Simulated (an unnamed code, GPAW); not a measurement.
# CuS (model structure): what the settings do to the optical spectrum, part 2 of 2

How far do the settings move the optical read-outs of CuS (model structure)? The cell was made here by substitution or stacking, whether or not such a phase is known. The cell is first relaxed with the unnamed code.

GPAW 26.7.0; DFT, LDA, plane-wave PAW (GPAW data sets), scalar-relativistic, RPA, optical limit.

So far. Step 3 (Ground state): There are states at the Fermi level within the smearing, so the occupations stay smeared and the carriers get a Drude term.

## Step 7: Carrier damping, 0.01 eV

The carriers' scattering rate is a typed number in the Drude term.

Contents of df.py:

```python
from gpaw.response.df import DielectricFunction

df = DielectricFunction('full.gpw', frequencies={'type': 'nonlinear', 'domega0': 0.03, 'omega2': 8},
                        ecut=80,
                        eta=0.1,
                        nbands=62,
                        truncation='2D',
                        rate=0.01,
                        txt='df.txt')
for direction in ['x']:
    df.get_polarizability(xc='RPA', direction=direction, filename=f'df_{direction}.csv')
```

Run with:

```
$ OMP_NUM_THREADS=1 python df.py
```

Numbers of over 12 decimals in the logs are rounded to 6 here.

Output:

```text
Using integrator: PointIntegrator
NonLinearFrequencyDescriptor(from 0.000 to 34.796 eV, 415 points)
Nonperiodic BCs:  [False False  True]
Using integrator: PointIntegrator
NonLinearFrequencyDescriptor(from 0.000 to 34.796 eV, 415 points)
Nonperiodic BCs:  [False False  True]
Using integrator: PointIntegrator

Calculating chi0 body with:
    Ground state adapter containing:
    Number of spins: 1
    Number of kpoints: 576
    Number of irreducible kpoints: 91
    Number of completely occupied states: 14
    Number of partially occupied states: 18

[...]
Integral kind: spectral function wings

Calculating drude chi0 with:
    Number of frequency points:415
    Plasma frequency decay rate: 0.01 eV

    Ground state adapter containing:
    Number of spins: 1
    Number of kpoints: 576
    Number of irreducible kpoints: 91
    Number of completely occupied states: 14
    Number of partially occupied states: 18

Symmetries of q_c:
    Direct symmetries (Uq -> q): 8
    Indirect symmetries (TUq -> q): 8
In total 16 allowed symmetries.

91 groups of equivalent kpoints. 84.201389% reduction.

Integral kind: intraband
Plasma frequency:
[[2.56-0.j 0.  +0.j 0.  -0.j]
 [0.  +0.j 2.56-0.j 0.  +0.j]
 [0.  -0.j 0.  +0.j 0.01-0.j]]
```

This step gave:

* peak absorbance: 12.24 %

The runs together. Table of absorbance of the free sheet by photon energy; read off at these points:

| photon energy (eV) | base run (%) | carrier damping, 0.01 eV (%) |
| --- | --- | --- |
| 0.50 | 3.54 | 1.68 |
| 1.00 | 0.848 | 0.353 |
| 1.50 | 0.433 | 0.211 |
| 2.00 | 0.536 | 0.412 |
| 2.50 | 2.03 | 1.96 |
| 2.78 | 3.22 | 3.15 |
| 3.00 | 3.06 | 3.01 |
| 3.50 | 0.876 | 0.835 |
| 4.00 | 0.943 | 0.913 |
| 4.50 | 2.04 | 2.01 |
| 5.00 | 4.44 | 4.42 |
| 5.50 | 5.31 | 5.30 |
| 6.00 | 7.25 | 7.24 |
| 6.50 | 10.9 | 10.9 |
| 6.71 | 12.2 | 12.2 |
| 7.00 | 10.2 | 10.2 |
| 7.50 | 6.96 | 6.95 |
| 8.00 | 6.36 | 6.36 |
| 8.50 | 8.37 | 8.36 |
| 9.00 | 9.57 | 9.56 |
| 9.42 | 12.1 | 12.1 |
| 9.50 | 11.8 | 11.8 |
| 10.00 | 11.7 | 11.7 |
| 10.50 | 7.66 | 7.66 |
| 11.00 | 5.77 | 5.77 |
| 11.50 | 4.53 | 4.52 |
| 11.71 | 5.56 | 5.55 |
| 12.00 | 4.94 | 4.94 |
| 12.50 | 4.30 | 4.29 |
| 13.00 | 4.33 | 4.33 |
| 13.50 | 3.94 | 3.94 |
| 14.00 | 3.75 | 3.75 |
| 14.50 | 3.77 | 3.77 |
| 15.00 | 3.99 | 3.99 |
| 15.50 | 3.84 | 3.84 |
| 16.00 | 3.27 | 3.27 |
| 16.50 | 3.48 | 3.48 |
| 17.00 | 3.44 | 3.43 |
| 17.50 | 3.07 | 3.07 |
| 18.00 | 2.78 | 2.78 |
| 18.50 | 3.26 | 3.26 |

The strongest peak stays at 6.72 eV.

## Step 8: Local-field cutoff, 130 eV

The size of the dielectric matrix is changed.

Contents of df.py:

```python
from gpaw.response.df import DielectricFunction

df = DielectricFunction('full.gpw', frequencies={'type': 'nonlinear', 'domega0': 0.03, 'omega2': 8},
                        ecut=130,
                        eta=0.1,
                        nbands=62,
                        truncation='2D',
                        rate=0.05,
                        txt='df.txt')
for direction in ['z']:
    df.get_polarizability(xc='RPA', direction=direction, filename=f'df_{direction}.csv')
```

Run with:

```
$ OMP_NUM_THREADS=1 python df.py
```

Output:

```text
Using integrator: PointIntegrator
NonLinearFrequencyDescriptor(from 0.000 to 34.796 eV, 415 points)
Nonperiodic BCs:  [False False  True]
Using integrator: PointIntegrator
NonLinearFrequencyDescriptor(from 0.000 to 34.796 eV, 415 points)
Nonperiodic BCs:  [False False  True]
Using integrator: PointIntegrator

Calculating chi0 body with:
    Ground state adapter containing:
    Number of spins: 1
    Number of kpoints: 576
    Number of irreducible kpoints: 91
    Number of completely occupied states: 14
    Number of partially occupied states: 18

[...]
Integral kind: spectral function wings

Calculating drude chi0 with:
    Number of frequency points:415
    Plasma frequency decay rate: 0.05 eV

    Ground state adapter containing:
    Number of spins: 1
    Number of kpoints: 576
    Number of irreducible kpoints: 91
    Number of completely occupied states: 14
    Number of partially occupied states: 18

Symmetries of q_c:
    Direct symmetries (Uq -> q): 8
    Indirect symmetries (TUq -> q): 8
In total 16 allowed symmetries.

91 groups of equivalent kpoints. 84.201389% reduction.

Integral kind: intraband
Plasma frequency:
[[2.56-0.j 0.  +0.j 0.  -0.j]
 [0.  +0.j 2.56-0.j 0.  +0.j]
 [0.  -0.j 0.  +0.j 0.01-0.j]]
```

The Im polarisability per area has structure finer than the step of the table below, so its rows give means over 1 eV, whole bins alone (the curve runs from 0.305 to 18.7 eV). Peaks (eV: height): base run 2.6: 0.150, 15.4: 0.407, 18.5: 0.516; local-field cutoff, 130 eV 2.6: 0.146, 15.4: 0.408, 18.5: 0.517.

The runs together. Table of Im polarisability per area by photon energy; means over each step:

| photon energy (eV) | base run (Å) | local-field cutoff, 130 eV (Å) |
| --- | --- | --- |
| 1 | 0.00573 | 0.00567 |
| 2 | 0.0293 | 0.0279 |
| 3 | 0.0453 | 0.0464 |
| 4 | 0.00556 | 0.00560 |
| 5 | 0.0229 | 0.0228 |
| 6 | 0.0587 | 0.0586 |
| 7 | 0.0863 | 0.0863 |
| 8 | 0.103 | 0.103 |
| 9 | 0.128 | 0.128 |
| 10 | 0.112 | 0.112 |
| 11 | 0.119 | 0.119 |
| 12 | 0.187 | 0.187 |
| 13 | 0.184 | 0.184 |
| 14 | 0.246 | 0.246 |
| 15 | 0.343 | 0.343 |
| 16 | 0.373 | 0.374 |
| 17 | 0.332 | 0.333 |
| 18 | 0.438 | 0.439 |

## Step 9: Outcome

* strongest absorbance peak: 6.72 eV
* peak absorbance: 12.3 %

In the base run the highest peak of the absorbance, the carriers’ rise at the lowest energies apart, is 12.3 % of normally incident light, at 6.72 eV (E ∥ x, up to 19 eV). The carriers' damping of 0.05 eV is typed, not computed; it shapes the response at the lowest energies. The run has no spin polarisation; magnetic order or correlation, untested here, could change the spectrum. The sum runs over mesh points, so small or evenly spaced maxima can still be ripples of the mesh. The curves end at 19 eV, about where the summed bands run out. GPAW gives the polarisability directly, with the Coulomb interaction cut off across the sheet. In this version of GPAW the matrix elements of the optical limit are incomplete, which can lower ε − 1 by up to a tenth where first-row anions or d states rule, and shift it by more in d metals. GPAW's carrier term has the form −ωp²/(ω + i·rate)², which damps like twice the rate and fails at low energy, so the curves leave the lowest energies out.

[Machine, clock and banner lines and Python warnings are left out of the logs.]

[Logs are printed without paths, hosts, clocks, repeated set-up lines and the standing remarks that a program may print on its own settings, such as how far it seeks lower states.]

[Hosts, paths, dates, database ids (printed as entryN), source tags and the programs' standing remarks are cut or masked in the printed files.]
